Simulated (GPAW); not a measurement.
## Dielectric function and optical constants of In2Cu

Aim: the dielectric function of In2Cu, and the optical constants that follow from it.

Program: GPAW 26.7.0. Level of theory: DFT, revPBE, plane-wave PAW (GPAW data sets), scalar-relativistic, RPA, optical limit. Results are calculated unless marked as measured.

This is a report of a sequence of runs, with most program output left out.

## (1) Set-up

Symmetry: I4/mcm, No. 140, tetragonal system. Conventional cell: a = 7.187 Å, b = 7.187 Å, c = 5.101 Å, α = 90.00°, β = 90.00°, γ = 90.00°. Nearest to In lie 2 Cu at 2.73 Å. Nearest to Cu lie 2 Cu at 2.55 Å and 4 In at 2.73 Å. Farther neighbours are not listed.

## (2) Ground state

First the ground state: is it a metal or has it a gap?

This step: DFT, revPBE, plane-wave PAW (GPAW data sets), scalar-relativistic, ground state (GPAW 26.7.0).

File gs.py:

```python
from ase import Atoms
from ase.dft.bandgap import bandgap
from gpaw import GPAW, PW, FermiDirac

atoms = Atoms(['In', 'In', 'In', 'In', 'Cu', 'Cu'],
              cell=[[-3.59326900, 3.59326900, 2.55047000],
                    [3.59326900, -3.59326900, 2.55047000],
                    [3.59326900, 3.59326900, -2.55047000]],
              scaled_positions=[[0.65287050, 0.84712950, 0.50000000],
                                [0.34712950, 0.15287050, 0.50000000],
                                [0.84712950, 0.34712950, 0.19425900],
                                [0.15287050, 0.65287050, 0.80574100],
                                [0.50000000, 0.50000000, 0.00000000],
                                [0.00000000, 0.00000000, 0.00000000]],
              pbc=[True, True, True])
atoms.calc = GPAW(mode=PW(450), xc='revPBE', kpts={'size': (6, 6, 6), 'gamma': True},
                  occupations=FermiDirac(0.05), maxiter=150, txt='gs.txt')
print('energy (eV)', atoms.get_potential_energy())
print('Fermi level (eV)', atoms.calc.get_fermi_level())
print('valence electrons', atoms.calc.get_number_of_electrons())
print('gap (eV)', bandgap(atoms.calc, output=None)[0])
print('direct gap (eV)', bandgap(atoms.calc, direct=True, output=None)[0])
atoms.calc.write('gs.gpw')
```

Run with:

```
OMP_NUM_THREADS=1 python gs.py
```

Run time: 2.1 min. Hardware: 1 thread of Arm Neoverse V2, shared host; peak memory 0.27 GiB.

Read-outs, printed or worked out from the files:

- energy: -15.49 eV
- Fermi energy: 7.053 eV
- electrons: 74

There are states at the Fermi level within the smearing, so the occupations stay smeared and the carriers get a Drude term.

## (3) Bands for the response

At the fixed density, many empty bands are solved on the mesh of the response, since the spectrum sums over them.

This step: DFT, revPBE, plane-wave PAW (GPAW data sets), scalar-relativistic, bands at fixed density (GPAW 26.7.0).

File nscf.py:

```python
from ase.dft.bandgap import bandgap
from gpaw import GPAW, FermiDirac

calc = GPAW('gs.gpw').fixed_density(kpts={'size': (8, 8, 8), 'gamma': True}, nbands=86, convergence={'bands': 80},
                                    occupations=FermiDirac(0.05), txt='nscf.txt')
print('gap (eV)', bandgap(calc, output=None)[0])
print('direct gap (eV)', bandgap(calc, direct=True, output=None)[0])
print('top band over the Fermi level (eV)', min(calc.get_eigenvalues(kpt=k)[79] for k in range(len(calc.get_ibz_k_points()))) - calc.get_fermi_level())
calc.write('full.gpw', mode='all')
```

Run with:

```
OMP_NUM_THREADS=1 python nscf.py
```

Elapsed: 12 min, on 1 thread; peak memory 0.56 GiB.

## (4) Dielectric function, RPA

Local fields let the induced charge screen the field inside the cell, which as a rule lowers ε, most along directions where the density is uneven.

This step: DFT, revPBE, plane-wave PAW (GPAW data sets), scalar-relativistic, RPA, optical limit (GPAW 26.7.0).

File df.py:

```python
from gpaw.response.df import DielectricFunction

df = DielectricFunction('full.gpw', frequencies={'type': 'nonlinear', 'domega0': 0.03, 'omega2': 8},
                        ecut=50,
                        eta=0.1,
                        nbands=80,
                        rate=0.05,
                        txt='df.txt')
for direction in ['x', 'z']:
    df.get_dielectric_function(xc='RPA', direction=direction, filename=f'df_{direction}.csv')
```

Run with:

```
OMP_NUM_THREADS=1 python df.py
```

Elapsed: 2.2 min, on 1 thread; peak memory 0.49 GiB.

This step gave:

| Property | Result |
| --- | --- |
| centre of weight of the strongest loss peak in the window | 11.54 eV |

Some rows of df_x.csv (energy; Re and Im without local fields; Re and Im with them):

```text
0.000000, 16876.783303, -0.000000, 16874.779498, -0.000000
0.460735, -154.803529, 162.971511, -156.155759, 162.571187
0.943989, -64.964994, 87.139066, -65.041197, 85.819858
1.451455, -40.767540, 38.774300, -40.311227, 37.945766
1.984998, -30.508213, 16.022950, -30.374215, 15.915863
2.546682, -17.322307, 10.064889, -16.968032, 9.921330
3.138794, -11.560395, 5.930666, -11.463740, 5.867498
3.763875, -8.812734, 4.659961, -8.702810, 4.770026
4.424758, -6.394814, 2.874026, -6.398858, 2.836681
5.124608, -4.649311, 1.915667, -4.640944, 1.899045
5.866977, -3.439111, 1.362349, -3.445047, 1.346013
6.655862, -2.491565, 0.916823, -2.484897, 0.899902
7.495775, -1.740952, 0.779973, -1.736903, 0.753730
8.391833, -1.249316, 0.488320, -1.239621, 0.476042
9.349861, -0.724175, 0.340499, -0.724771, 0.324885
10.376517, -0.325797, 0.277022, -0.324115, 0.262178
11.479449, -0.003195, 0.224813, -0.011174, 0.216731
12.667487, 0.270243, 0.232175, 0.253475, 0.215711
13.950874, 0.522988, 0.267947, 0.493743, 0.242795
```

The Im ε has structure finer than the step of the table below, so its rows give means over 0.5 eV, whole bins alone (the curve runs from 0.305 to 15.0 eV). Peaks (eV: height): E ∥ x 0.78: 125.

Sum at mesh points, not converged in k. Table of Im ε by photon energy; means over each step:

| photon energy (eV) | E ∥ x | E ∥ z |
| --- | --- | --- |
| 1.0 | 82.0 | 83.5 |
| 1.5 | 35.7 | 33.9 |
| 2.0 | 17.4 | 13.1 |
| 2.5 | 9.65 | 7.97 |
| 3.0 | 6.31 | 5.36 |
| 3.5 | 4.97 | 4.41 |
| 4.0 | 3.73 | 2.89 |
| 4.5 | 2.73 | 2.26 |
| 5.0 | 2.03 | 1.77 |
| 5.5 | 1.67 | 1.62 |
| 6.0 | 1.30 | 1.15 |
| 6.5 | 0.997 | 1.00 |
| 7.0 | 0.841 | 0.877 |
| 7.5 | 0.753 | 0.753 |
| 8.0 | 0.595 | 0.546 |
| 8.5 | 0.447 | 0.438 |
| 9.0 | 0.383 | 0.378 |
| 9.5 | 0.313 | 0.306 |
| 10.0 | 0.284 | 0.316 |
| 10.5 | 0.250 | 0.280 |
| 11.0 | 0.247 | 0.246 |
| 11.5 | 0.215 | 0.255 |
| 12.0 | 0.222 | 0.246 |
| 12.5 | 0.219 | 0.235 |
| 13.0 | 0.215 | 0.253 |
| 13.5 | 0.222 | 0.237 |
| 14.0 | 0.239 | 0.235 |
| 14.5 | 0.293 | 0.302 |

Values under 1 per cm are given as 1; sum at mesh points, not converged in k. Absorption coefficient against photon energy:

| photon energy (eV) | E ∥ x (1/cm) | E ∥ z (1/cm) |
| --- | --- | --- |
| 0.492 | 6.4e5 | 6.9e5 |
| 1.010 | 9.2e5 | 9.9e5 |
| 1.486 | 1.0e6 | 1.2e6 |
| 1.985 | 1.1e6 | 1.2e6 |
| 2.508 | 1.1e6 | 1.2e6 |
| 3.018 | 1.1e6 | 1.2e6 |
| 3.510 | 1.1e6 | 1.2e6 |
| 3.980 | 1.2e6 | 1.2e6 |
| 4.516 | 1.2e6 | 1.2e6 |
| 4.981 | 1.1e6 | 1.2e6 |
| 5.515 | 1.1e6 | 1.1e6 |
| 6.021 | 1.1e6 | 1.1e6 |
| 6.494 | 1.1e6 | 1.1e6 |
| 6.985 | 1.0e6 | 1.1e6 |
| 7.496 | 1.0e6 | 1.1e6 |
| 8.026 | 1.0e6 | 1.0e6 |
| 8.516 | 9.4e5 | 9.7e5 |
| 9.023 | 8.7e5 | 8.8e5 |
| 9.483 | 8.0e5 | 8.2e5 |
| 10.026 | 7.0e5 | 7.3e5 |
| 10.519 | 6.1e5 | 6.9e5 |
| 11.029 | 5.0e5 | 5.4e5 |
| 11.479 | 3.9e5 | 4.3e5 |
| 12.023 | 3.1e5 | 3.7e5 |
| 12.504 | 2.7e5 | 3.0e5 |
| 13.000 | 2.4e5 | 3.0e5 |
| 13.512 | 2.2e5 | 2.6e5 |
| 14.040 | 2.3e5 | 2.3e5 |
| 14.493 | 2.6e5 | 2.7e5 |

The Im ε, E ∥ x has structure finer than the step of the table below, so its rows give means over 0.5 eV, whole bins alone (the curve runs from 0.305 to 15.0 eV). Peaks (eV: height): without local fields 0.78: 127; with local fields 0.78: 125.

Sum at mesh points, not converged in k. Table of Im ε, E ∥ x by photon energy; means over each step:

| photon energy (eV) | without local fields | with local fields |
| --- | --- | --- |
| 1.0 | 83.3 | 82.0 |
| 1.5 | 36.3 | 35.7 |
| 2.0 | 17.6 | 17.4 |
| 2.5 | 9.77 | 9.65 |
| 3.0 | 6.33 | 6.31 |
| 3.5 | 5.00 | 4.97 |
| 4.0 | 3.70 | 3.73 |
| 4.5 | 2.76 | 2.73 |
| 5.0 | 2.05 | 2.03 |
| 5.5 | 1.69 | 1.67 |
| 6.0 | 1.32 | 1.30 |
| 6.5 | 1.02 | 0.997 |
| 7.0 | 0.859 | 0.841 |
| 7.5 | 0.779 | 0.753 |
| 8.0 | 0.614 | 0.595 |
| 8.5 | 0.461 | 0.447 |
| 9.0 | 0.397 | 0.383 |
| 9.5 | 0.330 | 0.313 |
| 10.0 | 0.298 | 0.284 |
| 10.5 | 0.262 | 0.250 |
| 11.0 | 0.256 | 0.247 |
| 11.5 | 0.222 | 0.215 |
| 12.0 | 0.235 | 0.222 |
| 12.5 | 0.234 | 0.219 |
| 13.0 | 0.232 | 0.215 |
| 13.5 | 0.244 | 0.222 |
| 14.0 | 0.268 | 0.239 |
| 14.5 | 0.344 | 0.293 |

Sum at mesh points, not converged in k. The reflectivity at normal incidence by photon energy; read off at these points:

| photon energy (eV) | E ∥ x (%) | E ∥ z (%) |
| --- | --- | --- |
| 0.5 | 89.2 | 88.3 |
| 1.0 | 84.2 | 87.1 |
| 1.5 | 82.3 | 87.7 |
| 2.0 | 85.2 | 88.6 |
| 2.5 | 80.5 | 87.0 |
| 3.0 | 80.4 | 84.5 |
| 3.5 | 76.0 | 80.3 |
| 4.0 | 77.3 | 82.0 |
| 4.5 | 75.7 | 80.4 |
| 5.0 | 74.9 | 77.9 |
| 5.5 | 72.9 | 72.4 |
| 6.0 | 72.7 | 76.5 |
| 6.5 | 72.8 | 73.0 |
| 7.0 | 70.2 | 71.8 |
| 7.5 | 67.6 | 69.8 |
| 8.0 | 68.9 | 71.6 |
| 8.5 | 70.0 | 70.6 |
| 9.0 | 65.1 | 66.4 |
| 9.5 | 64.2 | 67.2 |
| 10.0 | 57.8 | 56.8 |
| 10.5 | 52.5 | 53.7 |
| 11.0 | 38.8 | 42.0 |
| 11.5 | 30.4 | 29.0 |
| 12.0 | 16.8 | 22.4 |
| 12.5 | 11.8 | 13.5 |
| 13.0 | 7.91 | 9.78 |
| 13.5 | 4.83 | 6.86 |
| 14.0 | 3.40 | 4.12 |
| 14.5 | 1.95 | 2.49 |

Sum at mesh points, not converged in k. Table of loss function −Im 1/ε at q → 0 by energy loss; read off at these points:

| energy loss (eV) | E ∥ x | E ∥ z |
| --- | --- | --- |
| 0.5 | 0.00381 | 0.00340 |
| 1.0 | 0.00779 | 0.00616 |
| 1.5 | 0.0126 | 0.00797 |
| 2.0 | 0.0138 | 0.0104 |
| 2.5 | 0.0247 | 0.0152 |
| 3.0 | 0.0300 | 0.0226 |
| 3.5 | 0.0446 | 0.0338 |
| 4.0 | 0.0477 | 0.0376 |
| 4.5 | 0.0597 | 0.0472 |
| 5.0 | 0.0725 | 0.0626 |
| 5.5 | 0.0913 | 0.0925 |
| 6.0 | 0.107 | 0.0901 |
| 6.5 | 0.124 | 0.122 |
| 7.0 | 0.165 | 0.148 |
| 7.5 | 0.211 | 0.181 |
| 8.0 | 0.235 | 0.206 |
| 8.5 | 0.280 | 0.262 |
| 9.0 | 0.434 | 0.408 |
| 9.5 | 0.601 | 0.515 |
| 10.0 | 1.02 | 0.958 |
| 10.5 | 1.74 | 1.31 |
| 11.0 | 3.18 | 2.78 |
| 11.5 | 4.63 | 3.96 |
| 12.0 | 3.19 | 3.84 |
| 12.5 | 2.24 | 2.57 |
| 13.0 | 1.50 | 1.89 |
| 13.5 | 0.969 | 1.35 |
| 14.0 | 0.782 | 0.884 |
| 14.5 | 0.592 | 0.688 |

Optical constants at common wavelengths, from n + ik = √ε:

| wavelength (nm) | n x | k x | R (%) x | 1/α x | n z | k z | R (%) z | 1/α z |
| --- | --- | --- | --- | --- | --- | --- | --- | --- |
| 1064 | 3.34 | 8.147 | 84.3 | 10 nm | 3.29 | 9.021 | 86.8 | 9.4 nm |
| 800 | 2.52 | 6.718 | 82.5 | 9.5 nm | 1.95 | 7.561 | 88.2 | 8.4 nm |
| 532 | 1.12 | 4.720 | 83.3 | 9.0 nm | 1.00 | 4.932 | 85.8 | 8.6 nm |
| 450 | 0.94 | 4.093 | 81.6 | 8.8 nm | 0.80 | 4.149 | 84.3 | 8.6 nm |
| 365 | 0.77 | 3.230 | 77.3 | 9.0 nm | 0.74 | 3.367 | 79.5 | 8.6 nm |
| 308 | 0.61 | 2.843 | 77.2 | 8.6 nm | 0.47 | 2.845 | 81.7 | 8.6 nm |
| 193 | 0.31 | 1.687 | 73.0 | 9.1 nm | 0.31 | 1.691 | 73.2 | 9.1 nm |

A polished face would reflect 85 % of daylight and look near white (CIE x = 0.316, y = 0.332 under D65).

## (5) Results

```yaml
centre_of_weight_of_the_strongest_loss_peak_in_the_window_first_axis: 11.5 eV
```

In words: At this level (revPBE, RPA) In2Cu is a metal. The mesh is too coarse to trust the carriers' weight, the reflectivity or the colour to better than tens of per cent. A polished face would reflect 85 % of daylight and look near white (CIE x = 0.316, y = 0.332 under D65). The carriers' damping of 0.05 eV is typed, not computed; it shapes the response at the lowest energies. Spin-orbit coupling is left out although heavy atoms are present. In this version of GPAW the matrix elements of the optical limit are incomplete, which can lower ε − 1 by up to a tenth where first-row anions or d states rule, and shift it by more in d metals. GPAW's carrier term has the form −ωp²/(ω + i·rate)², which damps like twice the rate and fails at low energy, so the curves leave the lowest energies out. The sum runs over mesh points 0.19 Å⁻¹ apart with no interpolation, so peaks are partly noise of the mesh, and the Drude plasma energy, a sum over the Fermi surface, isn't converged. Besides steps told in other documents, this task had 1 step that the program refused or didn't finish; those not told in a step above aren't shown.

[Machine, clock and banner lines and Python warnings are left out of the logs.]

[Logs are printed without paths, hosts, clocks, repeated set-up lines and the standing remarks that a program may print on its own settings, such as how far it seeks lower states.]

[Hosts, paths, dates, database ids (printed as entryN), source tags and the programs' standing remarks are cut or masked in the printed files.]
